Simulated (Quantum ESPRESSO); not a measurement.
# BN (P6_3/mmc): modes at Γ and the response to a field, part 3 of 4

Aim: the zone-centre modes of BN (P6_3/mmc).

Quantum ESPRESSO 7.5; DFT PBEsol, scalar-relativistic, plane waves, PseudoDojo norm-conserving pseudopotentials.

So far. Step 5 (Zone-centre response): The acoustic modes at Γ come out as far as 3.0 cm⁻¹ from zero, where they should vanish, a small numerical error; the Born charges miss their sum rule by 2.2e-4 e, which is good. Step 6 (Modes with the sum rule): The rule moves no optical mode by more than 0.1 cm⁻¹.

The database entry behind the starting cell differs from later determinations by our own check (about 0.3 % short, minor phase), so it need not match the best structure at ambient conditions.

### 7. Check by a frozen phonon

The atoms are moved along one mode, by 0.015 Å at most in any Cartesian component, and the restoring forces give its frequency without the response code: a check of the response kernel of this functional.

frozen.in

```
&control
   calculation = 'scf'
   prefix = 'x'
   outdir = './tmp'
   pseudo_dir = './pseudo'
   tprnfor = .true.
/
&system
   ibrav = 4
   celldm(1) = 4.73508646
   celldm(3) = 2.7970213
   nat = 4
   ntyp = 2
   ecutwfc = 92.0
   occupations = 'fixed'
   nbnd = 10
/
&electrons
   conv_thr = 1.0d-11
   mixing_beta = 0.7
   electron_maxstep = 100
/
ATOMIC_SPECIES
 B      10.8100  B.upf
 N      14.0070  N.upf
ATOMIC_POSITIONS crystal
 B      0.339386063   0.666799423   0.250000000
 B      0.672719396   0.333466090   0.750000000
 N      0.328662144   0.666564905   0.750000000
 N      0.661995478   0.333231571   0.250000000
K_POINTS automatic
 12 12 4 0 0 0
```

Started as:

```
OMP_NUM_THREADS=1 mpirun -n 4 pw.x -nk 4 -in frozen.in > frozen.out
```

What it wrote:

```text
[banner, memory and clock lines left out]
Program PWSCF v.7.5

     G-vector sticks info

     bravais-lattice index     =            4
     lattice parameter (alat)  =       4.7351  a.u.
     unit-cell volume          =     257.1640 (a.u.)^3
     number of atoms/cell      =            4
     number of atomic types    =            2
     number of electrons       =        16.00
     number of Kohn-Sham states=           10
     kinetic-energy cutoff     =      92.0000  Ry
     charge density cutoff     =     368.0000  Ry
     scf convergence threshold =      1.0E-11
     mixing beta               =       0.7000
     number of iterations used =            8  plain     mixing
     Exchange-correlation= PBESOL
                           (   1   4  10   8   0   0   0)

     celldm(1)=   4.735086  celldm(2)=   0.000000  celldm(3)=   2.797021
     celldm(4)=   0.000000  celldm(5)=   0.000000  celldm(6)=   0.000000

     crystal axes: (cart. coord. in units of alat)
               a(1) = (   1.000000   0.000000   0.000000 )
               a(2) = (  -0.500000   0.866025   0.000000 )
               a(3) = (   0.000000   0.000000   2.797021 )

     reciprocal axes: (cart. coord. in units 2 pi/alat)
               b(1) = (  1.000000  0.577350 -0.000000 )
               b(2) = (  0.000000  1.154701  0.000000 )
               b(3) = (  0.000000 -0.000000  0.357523 )

     PseudoPot. # 1 for B  read from file:
     ./pseudo/B.upf
     Pseudo is Norm-conserving + core correction, Zval =  3.0
     Using radial grid of 1534 points,  4 beta functions with:
                l(1) =   0
                l(2) =   0
                l(3) =   1
                l(4) =   1

     PseudoPot. # 2 for N  read from file:
     ./pseudo/N.upf
     Pseudo is Norm-conserving + core correction, Zval =  5.0
     Using radial grid of 1058 points,  4 beta functions with:
                l(1) =   0
                l(2) =   0
                l(3) =   1
                l(4) =   1

     atomic species   valence    mass     pseudopotential
     B                 3.00    10.81000     B ( 1.00)
     N                 5.00    14.00700     N ( 1.00)

      2 Sym. Ops. (no inversion) found ( 1 have fractional translation)

   Cartesian axes

     site n.     atom                  positions (alat units)
         1        B      tau(   1) = (   0.0059864   0.5774652   0.6992553  )
         2        B      tau(   2) = (   0.5059864   0.2887901   2.0977660  )
         3        N      tau(   3) = (  -0.0046203   0.5772621   2.0977660  )
         4        N      tau(   4) = (   0.4953797   0.2885870   0.6992553  )

     number of k points=   222

     Number of k-points >= 100: set verbosity='high' to print them.

     Dense  grid:    30699 G-vectors     FFT dimensions: (  30,  30,  90)

     Initial potential from superposition of free atoms

     starting charge      15.9995, renormalised to      16.0000
     Starting wfcs are   16 randomized atomic wfcs

     per-process dynamical memory:    57.4 Mb

     Self-consistent Calculation

     iteration #  1     ecut=    92.00 Ry     beta= 0.70
     Davidson diagonalization with overlap
     ethr =  1.00E-02,  avg # of iterations =  2.4

     total energy              =     -53.23325316 Ry
     estimated scf accuracy    <       0.72852768 Ry

     iteration #  2     ecut=    92.00 Ry     beta= 0.70
     Davidson diagonalization with overlap
     ethr =  4.55E-03,  avg # of iterations =  2.1

     total energy              =     -53.43150294 Ry
     estimated scf accuracy    <       0.27948328 Ry

     iteration #  3     ecut=    92.00 Ry     beta= 0.70
     Davidson diagonalization with overlap
     ethr =  1.75E-03,  avg # of iterations =  1.7

     total energy              =     -53.47029706 Ry
     estimated scf accuracy    <       0.00662706 Ry

     iteration #  4     ecut=    92.00 Ry     beta= 0.70
     Davidson diagonalization with overlap
     ethr =  4.14E-05,  avg # of iterations =  5.7

     total energy              =     -53.47600106 Ry
     estimated scf accuracy    <       0.00741981 Ry

     iteration #  5     ecut=    92.00 Ry     beta= 0.70
     Davidson diagonalization with overlap
     ethr =  4.14E-05,  avg # of iterations =  2.0

     total energy              =     -53.47689086 Ry
     estimated scf accuracy    <       0.00023113 Ry

     iteration #  6     ecut=    92.00 Ry     beta= 0.70
     Davidson diagonalization with overlap
     ethr =  1.44E-06,  avg # of iterations =  4.9

     total energy              =     -53.47710748 Ry
     estimated scf accuracy    <       0.00036009 Ry

     iteration #  7     ecut=    92.00 Ry     beta= 0.70
     Davidson diagonalization with overlap
     ethr =  1.44E-06,  avg # of iterations =  1.5

     total energy              =     -53.47709315 Ry
     estimated scf accuracy    <       0.00007474 Ry

     iteration #  8     ecut=    92.00 Ry     beta= 0.70
     Davidson diagonalization with overlap
     ethr =  4.67E-07,  avg # of iterations =  2.0

     total energy              =     -53.47710966 Ry
     estimated scf accuracy    <       0.00000101 Ry

     iteration #  9     ecut=    92.00 Ry     beta= 0.70
     Davidson diagonalization with overlap
     ethr =  6.33E-09,  avg # of iterations =  5.1

     total energy              =     -53.47711230 Ry
     estimated scf accuracy    <       0.00000349 Ry

     iteration # 10     ecut=    92.00 Ry     beta= 0.70
     Davidson diagonalization with overlap
     ethr =  6.33E-09,  avg # of iterations =  1.0

     total energy              =     -53.47711127 Ry
     estimated scf accuracy    <       0.00000212 Ry

     iteration # 11     ecut=    92.00 Ry     beta= 0.70
     Davidson diagonalization with overlap
     ethr =  6.33E-09,  avg # of iterations =  2.0

     total energy              =     -53.47711169 Ry
     estimated scf accuracy    <          1.1E-09 Ry

     iteration # 12     ecut=    92.00 Ry     beta= 0.70
     Davidson diagonalization with overlap
     ethr =  6.96E-12,  avg # of iterations =  7.3

     total energy              =     -53.47711171 Ry
     estimated scf accuracy    <       0.00000003 Ry

     iteration # 13     ecut=    92.00 Ry     beta= 0.70
     Davidson diagonalization with overlap
     ethr =  6.96E-12,  avg # of iterations =  3.0

     total energy              =     -53.47711170 Ry
     estimated scf accuracy    <       0.00000001 Ry

     iteration # 14     ecut=    92.00 Ry     beta= 0.70
     Davidson diagonalization with overlap
     ethr =  6.96E-12,  avg # of iterations =  3.0

     total energy              =     -53.47711170 Ry
     estimated scf accuracy    <          2.1E-10 Ry

     iteration # 15     ecut=    92.00 Ry     beta= 0.70
     Davidson diagonalization with overlap
     ethr =  1.32E-12,  avg # of iterations =  2.8

     End of self-consistent calculation

     Number of k-points >= 100: set verbosity='high' to print the bands.

     highest occupied, lowest unoccupied level (ev):     4.0866    8.3514

!    total energy              =     -53.47711170 Ry
     estimated scf accuracy    <          8.5E-12 Ry

     The total energy is the sum of the following terms:
     one-electron contribution =     -19.98343606 Ry
     hartree contribution      =      17.98298109 Ry
     xc contribution           =     -17.15065727 Ry
     ewald contribution        =     -34.32599947 Ry

     convergence has been achieved in  15 iterations

     Forces acting on atoms (cartesian axes, Ry/au):

     atom    1 type  1   force =    -0.04322160    0.00097242    0.00000000
     atom    2 type  1   force =    -0.04335981   -0.00263033    0.00000000
     atom    3 type  2   force =     0.04335995    0.00263329    0.00000000
     atom    4 type  2   force =     0.04322146   -0.00097538    0.00000000

     Total force =     0.086672     Total SCF correction =     0.000000

     XML data file, charge density, pseudopotentials, collected wavefunctions
```

Elapsed: 34 s, on 4 MPI ranks of AMD EPYC 7B13 (Zen 3), shared host; 2.3 min of CPU time.

Read from the output:

* gap on the k-mesh: 4.265 eV
* frequency from the forces: 1366 cm⁻¹
* frequency from linear response: 1366 cm⁻¹

The forces give 1366.2 cm⁻¹ against 1365.8 cm⁻¹ from linear response after the sum rule.

[end of part 3 of 4]

[Host names and launcher messages were left out of these logs when they were recorded.]

[Logs are printed without paths, hosts, clocks, repeated set-up lines and the standing remarks that a program may print on its own settings, such as how far it seeks lower states.]

[Hosts, paths, dates, database ids (printed as entryN), source tags and the programs' standing remarks are cut or masked in the printed files.]
